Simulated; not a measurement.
# The vacancy V_O in MgO (Fm-3m) at charge +1, part 2 of 2

Wanted: the geometry of V_O at charge +1 in MgO (Fm-3m), and the states that it brings. We take a cell of 54 host atoms with 1 O taken out.

Plane-wave PAW DFT, r2SCAN; relaxation and single points of a defect supercell at fixed charge in a uniform background.

So far: The structure; Geometry, r2SCAN.

**3. Single point on the relaxed structure**

Level of this step: plane-wave PAW DFT, r2SCAN; single point of a charged defect supercell on the structure relaxed with r2SCAN.

Defect states can disperse in a cell of this size, so the energy is taken again at a 2×2×2 shifted mesh, on the relaxed structure. This run also reports how far each state near the gap is spread, and the spin density at the nuclei.

The sampling is now a 2×2×2 shifted mesh.

qp1_M1.point/input.yaml

```yaml
crystal:
  checkpoint: "../qp1_M1.relax.run"
  host: checkpoint
total_charge: 1
basis:
  ecutwfc: 500
  xc_grid: 2
hamiltonian:
  xc: r2scan
kpoints:
  mp_grid: { grid: [2, 2, 2], shift: [0.5, 0.5, 0.5] }
magnetization:
  spin_polarized: true
  initial_magnetization: 1
  spin_locking: { lock_magnetization: hard }
scf:
  occupations: { method: fermi_dirac, width: 0.01 }
  max_iter: 60
output:
  forces: true
  eigenvalues: true
  charged_corrections:
    epsilon: 3.23
    static_epsilon: 10.09
    defect_position: [0.5, 0.5, 0.5]
  eigenstates: { localisation: true }
  populations: true
  efg: {}
  band_densities: [{ bands: [v1, v1] }, { bands: [c1, c1] }]
  write_density: true
  write_potential: true
  volumetric_format: npy
  elf: true
checkpoint:
  read: "../qp1_M1.relax.run"
  write: "../qp1_M1.point.run"
  compress: false
  write_wavefunctions: false
  write_every: 100000
```

The run is started by

```console
dft run input.yaml --threads 4 --pin off --max-ram 7536MiB --backend cpu --events-out ev --progress --plain --runs-dir out
```

Numbers of over 12 decimals in the logs are rounded to 6 here.

What it wrote:

```text
[...]
crystal.checkpoint: the structure is that of <dir>, a `relax` run, at its step 4: its result, under r2scan at a charge of 1 e; 53 atoms read, 0 with a starting moment; crystal.structure_sha256 for this input is
[...]
Crystal: 53 atoms, lattice volume = 501.666 Å³
Basis set: ecut = 500 eV, 12675 PW (Γ), exchange–correlation on 144×144×144 points (8 copies of the dense FFT grid, shifted against one another)
Bands: 266, of which v1, the nominal top of the filled ones, is band 213 counted from 1 (212 counted from 0)
Symmetry: 1 space group operations
[...]
k-points: 4 of 8 (time reversal used)
[...]
Stability of the state it starts from, as read at its close in the collinear treatment: not read, because the mixer in use, unlike msr1, does not test its closes by its own steps (another_mixer); its run was given moments
Starting moments: Σ|m| = 1 μB on 53 of 53 sites; this step starts from the density that it was given
[...]
SCF iter   9: F=-66892.596181 eV  HF=-66892.596181 eV  |F-HF|=1.37e-9  |Δ(HF+E_count)|=  1.31e-10  Δρ=1.37e-6 (↑1.37e-6 ↓1.37e-6)  dr2=2.27e-8  dr2_τ=5.66e-10  dr2_m=1.06e-10  M=1.000 μB ∫|m|=1.073 μB  ethr=1.45e-11  ⟨swp⟩=7.1  Hψ=10764  notcnv=0
SCF 1 converged in 9 iterations: F = -66892.596181 eV  dr2 = 2.27e-8
[...]
this state was not tested for a lower state beside it, because the mixer in use, unlike msr1, does not test its closes by its own steps (another_mixer; see scf.mixing.algorithm and scf.lower_state_search)
SCF converged after 9 iterations
Magnetization: 1.0000 μB (213.0000 up, 212.0000 down)
Absolute magnetization: 1.0711 μB (∫|ρ↑−ρ↓|, with the PAW one-centre terms)
[...]
Per-site moments (μB) at R_I (Å): [(-9.33401766147976e-7, 0.861475), (0.000818775, 0.866113), (0.000405624, 0.865818), [... 50 left out ...]
Free energy (F): -66892.596181 eV
[...]
Internal energy: -66892.596181 eV  (E = F + TS)
E sigma→0 (E₀):  -66892.596181 eV
Fermi energy:    10.547056 (↑ 11.884961, ↓ 9.449430) eV
[...]
--- Forces (eV/Å), atoms counted from 1 ---
  atom   1  Mg    -0.00490331     0.00900536     0.00048011
  atom   2  O      0.00334296    -0.00280070     0.00037471
  [... 13 atoms left out ...]
  atom  16  O      0.01426787    -0.01500482    -0.00005874
  [... 11 atoms left out ...]
  atom  28  Mg     0.00289110    -0.00649231     0.02938194
  atom  29  O      0.01234505     0.01577473    -0.00571812
  [... 2 atoms left out ...]
  atom  32  Mg     0.00595187     0.03830231     0.00748790
  atom  33  O      0.01449366    -0.00580843     0.01450063
  atom  34  Mg    -0.03917018    -0.00562313     0.00474731
  [... 9 atoms left out ...]
  atom  44  Mg     0.03068895     0.00015150     0.00622974
  atom  45  O     -0.00830617     0.01662368     0.00856052
  atom  46  Mg    -0.00006973    -0.02836946     0.00204109
  [... 3 atoms left out ...]
  atom  50  Mg    -0.00440793    -0.00396073    -0.03729525
  [... 3 atoms left out ...]
  max |Σ_I F_I| component: 1.75e-2 eV/Å
--- PAW observables at the nuclei: V_zz in 10²¹ V/m², potentials from the cell's mean, atoms counted from 1 ---
  [... 30 lines on atoms farther from the defect left out ...]
  atom  16  O  V_zz =    +1.039296   η = 0.6125   by run symmetry: allowed
            electrostatic potential = -624.087316 V   contact ρ = 2149.852698 e/Å³   contact ρ_s (e/Å³): all electrons +0.158029, valence +0.189843
  [... 22 lines on atoms farther from the defect left out ...]
  atom  28  Mg V_zz =    +1.091029   η = 0.0026   by run symmetry: allowed
[...]
atom  29  O  V_zz =    +1.053771   η = 0.5864   by run symmetry: allowed
[...]
atom  32  Mg V_zz =    +1.100789   η = 0.0101   by run symmetry: allowed
[...]
atom  33  O  V_zz =    +1.049623   η = 0.5948   by run symmetry: allowed
[...]
atom  34  Mg V_zz =    +1.094695   η = 0.0129   by run symmetry: allowed
[...]
atom  44  Mg V_zz =    +1.093939   η = 0.0091   by run symmetry: allowed
[...]
atom  45  O  V_zz =    +1.053599   η = 0.5832   by run symmetry: allowed
[...]
atom  46  Mg V_zz =    +1.093404   η = 0.0066   by run symmetry: allowed
[...]
atom  50  Mg V_zz =    +1.099006   η = 0.0123   by run symmetry: allowed
[...]
--- Charged-cell corrections in eV (Makov–Payne, q = +1.000 e, ε = 3.230 of the electrons, 10.090 with the ions) ---
[...]
E_corr1          = +0.810253  (monopole, q²α_M/2εL)
  F Makov-Payne    = n/a  (the rows are of the electrons' constant alone; dft place-levels tells what screens the charge)
[...]
--- Band table (eV; the first three rows and the last of 8) ---
[...]
[... further k-points left out ...]
--- Löwdin populations: 53 sites ---
  site symbol       q [e]    m [muB]
     0     Mg      8.4297     0.0001
     1      O      7.4148     0.0008
  [... 13 atoms left out ...]
    15      O      7.4111     0.0200
  [... 11 atoms left out ...]
    27     Mg      8.5081     0.0727
    28      O      7.4111     0.0199
  [... 2 atoms left out ...]
    31     Mg      8.5077     0.0723
    32      O      7.4111     0.0198
    33     Mg      8.5078     0.0724
  [... 9 atoms left out ...]
    43     Mg      8.5081     0.0728
    44      O      7.4111     0.0199
    45     Mg      8.5082     0.0728
  [... 3 atoms left out ...]
    49     Mg      8.5078     0.0724
  [... 3 atoms left out ...]
  spilling = 0.009384 (of n_electrons = 425.000000)
--- Band densities, each state counted as filled ---
  window                                       electrons  max residual (eV)  cut levels
  bands: [v1, v1]                    1.000000 + 1.000000             2.3e-4           0
  bands: [c1, c1]                    1.000000 + 1.000000             1.5e-4           0
```

The job ended after 4.6 min (4 threads of Arm Neoverse N1, shared host; peak memory 3.8 GiB; 18 min of CPU time).

In the SCF lines HF is the Harris–Foulkes energy and dr2 the Hartree energy of the density residual, in eV; the loop may stop once dr2 is under the threshold and the program's other checks hold. Hψ counts applications of the Hamiltonian.

Under r2SCAN at a 2×2×2 shifted mesh the largest force component on this structure is 0.04 eV/Å.

States next to the filling edge at the first k-point, on the run's own zero (eigenstates.tsv). The participation number counts the atoms that a state is spread over, of 53; bands count from 0.

```
spin  band  energy (eV)  occupation  participation  largest share on  share
down   206        7.114        1.00           22.1                O8   0.09
down   207        7.159        1.00           26.6               O53   0.07
down   208        7.272        1.00           27.6               O53   0.06
down   209        7.272        1.00           27.6               O53   0.06
down   210        7.550        1.00           27.4               O20   0.05
down   211        7.550        1.00           27.4                O8   0.05
down   212       11.342        0.00           13.2              Mg28   0.11
down   213       14.195        0.00           51.2              Mg28   0.03
down   214       15.348        0.00           33.4              Mg44   0.05
down   215       15.677        0.00           18.2              Mg28   0.11
down   216       15.677        0.00           18.2              Mg34   0.10
  up   207        7.136        1.00           24.4               O53   0.08
  up   208        7.257        1.00           27.6               O53   0.06
  up   209        7.257        1.00           27.6               O53   0.06
  up   210        7.537        1.00           27.0               O20   0.05
  up   211        7.537        1.00           27.0                O8   0.05
  up   212        9.502        1.00           12.8              Mg28   0.11
  up   213       14.018        0.00           50.4              Mg44   0.03
  up   214       14.968        0.00           24.4              Mg44   0.07
  up   215       15.126        0.00           13.3              Mg28   0.14
  up   216       15.127        0.00           13.3              Mg32   0.14
  up   217       16.133        0.00           50.8                O2   0.03
```

Under r2SCAN at the first k-point of a 2×2×2 shifted mesh, the highest filled state is spin up, spread over 13 of 53 atoms, and the lowest empty one, 1.84 eV above it, is spin down, spread over 13 of 53 atoms.

Löwdin populations of the atoms near the centre, and their excess over far atoms of the same element, which can also hold differences between inequivalent host sites (the log counts sites from 0):

```
atom  distance from the centre (Å)  electrons  excess
Mg46                          2.20      8.508   0.072
Mg50                          2.20      8.508   0.071
Mg34                          2.20      8.508   0.071
Mg28                          2.20      8.508   0.072
Mg44                          2.20      8.508   0.072
Mg32                          2.20      8.508   0.071
 O29                          2.95      7.411  -0.007
 O33                          2.95      7.411  -0.008
```

The atoms' spheres hold 0.29 of the 1 μB, none over 0.02 μB.

Isotropic hyperfine couplings from the contact spin densities (Fermi contact term with core polarisation, no dipolar part), the largest:

```
atom  isotope  distance from the centre (Å)  contact spin density (e/Å³)  A (MHz)
 O22      17O                          2.95                        0.160    -14.4
 O29      17O                          2.95                        0.160    -14.4
 O10      17O                          2.95                        0.160    -14.4
 O45      17O                          2.95                        0.160    -14.3
 O26      17O                          2.95                        0.159    -14.3
 O33      17O                          2.95                        0.159    -14.3
 O24      17O                          2.95                        0.159    -14.3
 O39      17O                          2.95                        0.159    -14.2
 O43      17O                          2.95                        0.158    -14.2
 O16      17O                          2.95                        0.158    -14.2
```

Spin density in the ac plane at fractional y = 0.500, through the centre, with atoms of O within 0.45 Å of it.

Ten even steps from '0' (-0.001 e/Å³) to '9' (0.097 e/Å³), each cell a mean:
```
0000000000000000000000000
0000000000000000000000000
0012000000002100000000000
0001210000012100000000000
0000351000015300000000000
0000121000001200000000000
0000000000000000000000000
0000000012221000000000000
0000000124554210000000000
0000000135677531000000000
0000110025799863100110000
0012340014799985200352100
0001131002589986310031100
0000000001357886420000000
0000000000134665320000000
0000000000002333210000000
0000000000000011100000000
0000000000000000000000000
0000000000014200000341000
0000000000003300000241000
0000000000002100000002100
0000000000001100000000100
0000000000000000000000000
0000000000000000000000000
```
Columns run along a (8.9 Å), rows up along c (8.9 Å). Atoms in or near the plane, at fractional coordinates: O at (0.17, 0.17), O at (0.17, 0.50), O at (0.17, 0.83), O at (0.50, 0.17), O at (0.50, 0.83), O at (0.83, 0.17), O at (0.83, 0.50), O at (0.83, 0.83).

Electrostatic potential energy in the ac plane at fractional y = 0.500, through the centre, with atoms of O within 0.45 Å of it. With pseudopotentials it is smooth inside the atoms' cores, unlike the true potential.

Values in eV, 13 rows by 16 columns, each cell a mean:
```
 11  10   9  10   9  10  11   8  10  10  10  11   9   9  10   9
 11  -2 -26  -8  10  10   6 -23 -16   8  10  11 -15 -24   2  10
 10   8 -19 -26   5  11  10 -10 -29  -4  11  11   1 -25 -17  11
 10  10  10   6  10  10  10  10   7   9  11   9  10   9   8  11
 11  11  11  11  10  10  10  10  10  10  10  11  10  11  10  10
 11   1 -14   2  10  10  11  12  11  10  10  10  -9 -10   8  10
 10   4 -28 -27   6  11  11  12  12  12  10  11 -10 -33 -13  11
 10  10   6  -3   8  10  10  11  11  11  10  10  10   1   0  11
 10  10  11  11  10  10  10  11  11  10  10  10  11  11  10  10
 11   6   0   9  10  10   9  -2   5  10  10  11   0   2  10   9
 11  -2 -32 -19   9  11   7 -26 -29   3  11  11 -16 -32  -7  11
 10  10  -5 -16   7  10  10   3 -15  -1  11  10   7 -11  -8  11
 10  10  11  11  11  10   9  10  11  11  11  10  10  11  11  11
```
Columns run along a (8.9 Å; values clipped at the 3rd and 97th percentile), rows up along c (8.9 Å). Atoms in or near the plane, at fractional coordinates: O at (0.17, 0.17), O at (0.17, 0.50), O at (0.17, 0.83), O at (0.50, 0.17), O at (0.50, 0.83), O at (0.83, 0.17), O at (0.83, 0.50), O at (0.83, 0.83).

ELF in the ac plane at fractional y = 0.500, through the centre, with atoms of O within 0.45 Å of it. It is the smooth field of the valence electrons, not physical close to the nuclei.

Ten even steps from '0' (0.04) to '9' (0.97), each cell a mean:
```
1354200002453100024542000
2677741015787520047876300
2687775115877761047877730
1586477303774685126845762
0277568611676587204775774
0037888620267887301578875
0002577520025775200036764
0000023321112332000001221
1354200013554200024541000
2678751015888620147876300
2687775215899962147877730
1586377524899995237745762
0267568622699997325765774
0036888620268997301578875
0002576510025676300136763
0000022100112222111101221
1354200002554200135541000
2678741015787630147876300
2687775115877762047877730
1586377303774585126845762
0377578611576687204775774
0037888620267887301578875
0002576510014675200036663
0000022100000121000001221
```
Columns run along a (8.9 Å), rows up along c (8.9 Å). Atoms in or near the plane, at fractional coordinates: O at (0.17, 0.17), O at (0.17, 0.50), O at (0.17, 0.83), O at (0.50, 0.17), O at (0.50, 0.83), O at (0.83, 0.17), O at (0.83, 0.50), O at (0.83, 0.83).

From the caveats of place-levels on the r2SCAN run of this state at a 2×2×2 shifted mesh, each cut to its opening words:

- charge +1 (1 μB): its alignment with the host at atomic sites is doubtful: the cell is too small to show whether the defect's potential has decayed: take a larger one
- charge +1 (1 μB): flagged: stability check not made

**4. What came out**

| Item | Value |
| --- | --- |
| charge | +1 |
| total moment | 1.00 μB, locked in the input |
| energy gained in the first finished relaxation of this state as set up | 1.32 eV, from the randomly displaced start |
| largest displacement from the ideal sites | 0.10 Å |
| atoms nearest to the centre | Mg 2.20, Mg 2.20, Mg 2.20, Mg 2.20, Mg 2.20, Mg 2.20 Å |
| correction by place-levels, image charge and alignment (r2SCAN) | 0.10 eV |
| highest filled state at the first k-point | spin up, spread over 13 of 53 atoms |
| lowest empty state at the first k-point | 1.84 eV above it, spin down, spread over 13 of 53 atoms |
| largest contact hyperfine coupling | -14.4 MHz (17O, O22) |

In words: At charge +1 the cell relaxes by 1.32 eV from its start (a figure that depends in part on that start) in its first finished relaxation; after the last one (r2SCAN) atoms stand up to 0.10 Å from the ideal sites; at the first k-point the highest filled state is spread over 13 of 53 atoms and the lowest empty one lies 1.84 eV above it. place-levels (r2SCAN) holds charge +1 at 1 μB, and puts (+2/+1) at 1.61 eV and (+1/0) at 3.05 eV above the valence top, with a gap of 5.68 eV. The energy fell by 1.320 eV from the randomly displaced start; against the sites as typed, Mg34 ends farthest off, by 0.10 Å, once the mean shift is taken out. Against a neutral run at the same places, place-levels reads the difference in charge as narrow (0.63 Å where it is widest against the cell, wide from 1.26 Å); the carrier so read can be that of either run. Limits: the images are only 8.9 Å apart; r2SCAN makes the gap too small and tends to spread out bound carriers.

[Logs are printed without paths, hosts, clocks, repeated set-up lines and the standing remarks that a program may print on its own settings, such as how far it seeks lower states.]

[Hosts, paths, dates, database ids (printed as entryN), source tags and the programs' standing remarks are cut or masked in the printed files.]

[A defect's name tells the site on which it was built; relaxed atoms can leave that site.]

[For some hosts the program warned that the k-mesh of the response run may be too coarse for force constants and the static dielectric constant; such warnings are not shown here.]
